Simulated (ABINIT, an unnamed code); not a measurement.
# NbC (Niobocarbide): zone-centre phonons, part 2 of 3

Aim: the zone-centre modes of NbC (Niobocarbide).

ABINIT 10.8.3; DFT PBE, scalar-relativistic, plane waves, PseudoDojo norm-conserving pseudopotentials.

So far. Step 3 (Relaxing the cell and atoms): The volume changes by +1.2 % in this run and stands +1.2 % from the first cell. Step 4 (Self-consistent run for the response): The cell stands at -0.74 GPa: the relaxation ran with a smoothed and higher cutoff and on another k mesh. The relaxed cell has a = 4.487 Å (conventional setting).

### 5. Linear response at Γ

At q = 0 one unit cell holds all displacements. The response is solved for single atoms along the cell's directions, and symmetry skips those that follow from others. The crystal is treated as a metal, which screens a static field, so no field response is asked.

dfpt_gamma.abi reads:

```

# common to the responses
getwfk_filepath "gso_WFK"
kptopt 2
nqpt 1
qpt 0.0 0.0 0.0
asr 0
chneut 0

# displacements
rfphon 1
rfatpol 1 2
rfdir 1 1 1
tolvrs 1.0d-10
prtwf 0
prtpot 1

# basis, mesh and filling
ecut 37.0
ngkpt 16 16 16
nshiftk 1
shiftk 0.0 0.0 0.0
istwfk *1
occopt 7
tsmear 0.01
nband 15
nstep 100
diemac 1000000.0
prtebands 0
prtgsr 0

# cell and atoms
acell 5.995477153 5.995477153 5.995477153
rprim 
    0.0 0.7071067812 0.7071067812
    0.7071067812 0.0 0.7071067812
    0.7071067812 0.7071067812 0.0
ntypat 2
znucl 41 6
natom 2
typat 1 2
xred 
    0.0 0.0 0.0
    0.5 0.5 0.5
pp_dirpath "./pseudo"
pseudos "Nb.upf, C.upf"
```

Started as:

```bash
> OMP_NUM_THREADS=1 mpirun -n 16 abinit dfpt_gamma.abi > dfpt_gamma.log
```

Numbers of over 12 decimals in the logs are rounded to 6 here.

dfpt_gamma.abo, the main output file:

```text
[banners, grids, parts of the stress and lines that vanish by symmetry left out]
- input  file    -> dfpt_gamma.abi
- output file    -> dfpt_gamma.abo
- root for input  files -> dfpt_gammai
- root for output files -> dfpt_gammao

 Symmetries : space group Fm -3 m (#225); Bravais cF (face-center cubic)
================================================================================
 Values of the parameters that define the memory need of the present run (RF).
     intxc =       0      iscf =       7    lmnmax =       6     lnmax =       6
     mgfft =      36  mpssoang =       3    mqgrid =    3001     natom =       2
  nloc_mem =       1    nspden =       1   nspinor =       1    nsppol =       1
      nsym =      48    n1xccc =    2501    ntypat =       2    occopt =       7
   xclevel =       2
-    mband =          15        mffmem =           1         mkmem =         129
-   mkqmem =         129        mk1mem =         129           mpw =        1676
      nfft =       46656          nkpt =        2052
- my_mband =          15
================================================================================
================================================================================

--------------------------------------------------------------------------------
------------- Echo of variables that govern the present computation ------------
--------------------------------------------------------------------------------
-
- outvars: echo of selected default values
-   iomode0 =  0 , fftalg0 =312 , wfoptalg0 =  0
-
- outvars: echo of global parameters not present in the input file
-  max_nthreads =    1
-
 -outvars: echo values of preprocessed input variables
 [... echo left out ...]
================================================================================

 chkinp: Checking input parameters for consistency.

[...]
== DATASET  1 ==================================================================
-   mpi_nproc: 16, omp_nthreads: 1 (-1 if OMP is not activated)

--- !DatasetInfo
iteration_state: {dtset: 1, }
dimensions: {natom: 2, nkpt: 2052, mband: 15, nsppol: 1, nspinor: 1, nspden: 1, mpw: 1676, }
cutoff_energies: {ecut:  37.0, pawecutdg:  -1.0, }
electrons: {nelect:   1.70000000E+01, charge:   0.00000000E+00, occopt:   7.00000000E+00, tsmear:   1.00000000E-02, }
meta: {optdriver: 1, rfphon: 1, }
...

 mkfilename: getwfk from: gso_WFK

 Real(R)+Recip(G) space primitive vectors, cartesian coordinates (Bohr,Bohr^-1):
 R(1)=  0.0000000  4.2394426  4.2394426  G(1)= -0.1179400  0.1179400  0.1179400
 R(2)=  4.2394426  0.0000000  4.2394426  G(2)=  0.1179400 -0.1179400  0.1179400
 R(3)=  4.2394426  4.2394426  0.0000000  G(3)=  0.1179400  0.1179400 -0.1179400
 Unit cell volume ucvol=  1.5238993E+02 bohr^3
 Angles (23,13,12)=  6.00000000E+01  6.00000000E+01  6.00000000E+01 degrees
 setup1 : take into account q-point for computing boxcut.

 getcut: wavevector=  0.0000  0.0000  0.0000  ngfft=  36  36  36
         ecut(hartree)=     37.000   => boxcut(ratio)=   2.19287

--- Pseudopotential description ------------------------------------------------
- pspini: atom type   1  psp file is ./pseudo/Nb.upf

- pspini: atom type   2  psp file is ./pseudo/C.upf

   3.40315009E+02                                ecore*ucvol(ha*bohr**3)
--------------------------------------------------------------------------------

 ==>  initialize data related to q vector <==

 The list of irreducible perturbations for this q vector is:
    1)    idir= 1    ipert=   1
    2)    idir= 1    ipert=   2

[...]
The perturbation idir=   2  ipert=   1 is
 symmetric of a previously calculated perturbation.
 So, its SCF calculation is not needed.

 The perturbation idir=   3  ipert=   1 is
 symmetric of a previously calculated perturbation.
 So, its SCF calculation is not needed.

 The perturbation idir=   2  ipert=   2 is
 symmetric of a previously calculated perturbation.
 So, its SCF calculation is not needed.

 The perturbation idir=   3  ipert=   2 is
 symmetric of a previously calculated perturbation.
 So, its SCF calculation is not needed.

--------------------------------------------------------------------------------
 Perturbation wavevector (in red.coord.)   0.000000  0.000000  0.000000
 Perturbation : displacement of atom   1   along direction   1
 Found     4 symmetries that leave the perturbation invariant.

[...]
dfpt_looppert : total number of electrons, from k and k+q
  fully or partially occupied states are    1.700000E+01 and    1.700000E+01.
 Initialisation of the first-order wave-functions :
  ireadwf=   0

--- !BeginCycle
iteration_state: {dtset: 1, }
solver: {iscf: 7, nstep: 100, nline: 4, wfoptalg: 0, }
tolerances: {tolvrs: 1.00E-10, }
...

     iter   2DEtotal(Ha)        deltaE(Ha) residm    vres2
-ETOT  1   4.474664     -1.995E+03 1.108E+01 7.727E+02
 ETOT  2   3.862336     -6.123E-01 4.061E-01 3.161E+01
 ETOT  3   3.848448     -1.389E-02 5.298E-03 2.317E+00
 ETOT  4   3.847675     -7.724E-04 7.772E-04 2.437E-02
 ETOT  5   3.847669     -6.433E-06 1.613E-05 2.131E-04
[...]
At SCF step    9       vres2   =  1.07E-11 < tolvrs=  1.00E-10 =>converged.
[...]
Mean square residual over all n,k,spin=   80.524E-15; max=  40.218E-11

 Thirteen components of 2nd-order total energy (hartree) are
 1,2,3: 0th-order hamiltonian combined with 1st-order wavefunctions
     kin0=   1.54194071E+03 eigvalue=   9.20529323E+01  local=  -1.24183565E+03
 4,5,6: 1st-order hamiltonian combined with 1st and 0th-order wfs
 loc psp =  -1.81995154E+03  Hartree=   4.89483025E+02     xc=  -1.27054926E+02
 note that "loc psp" includes a xc core correction that could be resolved
 7,8,9: eventually, occupation + non-local contributions
    edocc=   2.80753656E+02     enl0=   9.60467716E+02   enl1=  -2.17166337E+03
 1-9 gives the relaxation energy (to be shifted if some occ is /=2.0)
   erelax=  -1.99580746E+03
 10,11,12 Non-relaxation  contributions : frozen-wavefunctions and Ewald
 fr.local=   8.67000311E+02 fr.nonlo=   1.08230058E+03  Ewald=   5.13787103E+01
 13,14 Frozen wf xc core corrections (1) and (2)
 frxc 1  =  -1.67788988E+02  frxc 2 =   1.66764514E+02
 Resulting in :
 2DEtotal=    0.3847668938E+01 Ha. Also 2DEtotal=    0.104700405608E+03 eV
    (2DErelax=   -1.9958074589E+03 Ha. 2DEnonrelax=    1.9996551278E+03 Ha)
    (  non-var. 2DEtotal :    3.8476692674E+00 Ha)

[...]
Perturbation wavevector (in red.coord.)   0.000000  0.000000  0.000000
 Perturbation : displacement of atom   2   along direction   1
 Found     4 symmetries that leave the perturbation invariant.

--------------------------------------------------------------------------------

--------------------------------------------------------------------------------

 dfpt_looppert : total number of electrons, from k and k+q
  fully or partially occupied states are    1.700000E+01 and    1.700000E+01.
 Initialisation of the first-order wave-functions :
  ireadwf=   0

--- !BeginCycle
iteration_state: {dtset: 1, }
solver: {iscf: 7, nstep: 100, nline: 4, wfoptalg: 0, }
tolerances: {tolvrs: 1.00E-10, }
...

     iter   2DEtotal(Ha)        deltaE(Ha) residm    vres2
-ETOT  1   4.990687     -5.573E+02 3.178E+00 4.265E+03
[...]
ETOT  8   3.848282     -2.773E-09 8.129E-09 6.821E-09
 ETOT  9   3.848282      2.956E-12 3.003E-10 3.388E-11

 At SCF step    9       vres2   =  3.39E-11 < tolvrs=  1.00E-10 =>converged.
[...]
Mean square residual over all n,k,spin=   13.565E-14; max=  30.025E-11

 Thirteen components of 2nd-order total energy (hartree) are
 1,2,3: 0th-order hamiltonian combined with 1st-order wavefunctions
     kin0=   5.80094175E+02 eigvalue=  -4.45638829E+01  local=  -1.92880731E+02
 4,5,6: 1st-order hamiltonian combined with 1st and 0th-order wfs
 loc psp =  -2.37293843E+02  Hartree=   5.68283600E+01     xc=  -1.88981601E+01
 note that "loc psp" includes a xc core correction that could be resolved
 7,8,9: eventually, occupation + non-local contributions
    edocc=   1.68992855E+01     enl0=   1.60920346E+02   enl1=  -8.79504942E+02
 1-9 gives the relaxation energy (to be shifted if some occ is /=2.0)
   erelax=  -5.58399393E+02
 10,11,12 Non-relaxation  contributions : frozen-wavefunctions and Ewald
 fr.local=   6.89656955E+01 fr.nonlo=   4.44755217E+02  Ewald=   5.13787103E+01
 13,14 Frozen wf xc core corrections (1) and (2)
 frxc 1  =  -1.80890710E+01  frxc 2 =   1.52371226E+01
 Resulting in :
 2DEtotal=    0.3848281937E+01 Ha. Also 2DEtotal=    0.104717086161E+03 eV
    (2DErelax=   -5.5839939286E+02 Ha. 2DEnonrelax=    5.6224767480E+02 Ha)
    (  non-var. 2DEtotal :    3.8482821199E+00 Ha)

[...]
---- first-order wavefunction calculations are completed ----

 ==> Compute Derivative Database <==

 [... matrices left out ...]
  Phonon wavevector (reduced coordinates) :  0.00000  0.00000  0.00000
 Phonon energies in Hartree :
   2.229243E-05  2.229243E-05  2.229243E-05  2.349728E-03  2.349728E-03
   2.349728E-03
 Phonon frequencies in cm-1    :
-  4.892623E+00  4.892623E+00  4.892623E+00  5.157056E+02  5.157056E+02
-  5.157056E+02

== END DATASET(S) ==============================================================
================================================================================

 -outvars: echo values of variables after computation
            acell      5.9954771530E+00  5.9954771530E+00  5.9954771530E+00 Bohr
           etotal      3.8482819366E+00
            fcart      0.0000000000E+00  0.0000000000E+00  0.0000000000E+00
           strten      0.0000000000E+00  0.0000000000E+00  0.0000000000E+00
================================================================================
```

This step gave:

- largest acoustic frequency at the zone centre before the sum rule: 4.89 cm⁻¹
- highest optical zone-centre mode (no LO-TO term): 515.7 cm⁻¹
- lowest optical zone-centre mode: 515.7 cm⁻¹

The acoustic modes at Γ come out as far as 4.9 cm⁻¹ from zero, where they should vanish, a small numerical error.

(Part 2 of 3 ends here.)

[Host names and launcher messages were left out of these logs when they were recorded.]

[Logs are printed without paths, hosts, clocks, repeated set-up lines and the standing remarks that a program may print on its own settings, such as how far it seeks lower states.]

[Hosts, paths, dates, database ids (printed as entryN), source tags and the programs' standing remarks are cut or masked in the printed files.]
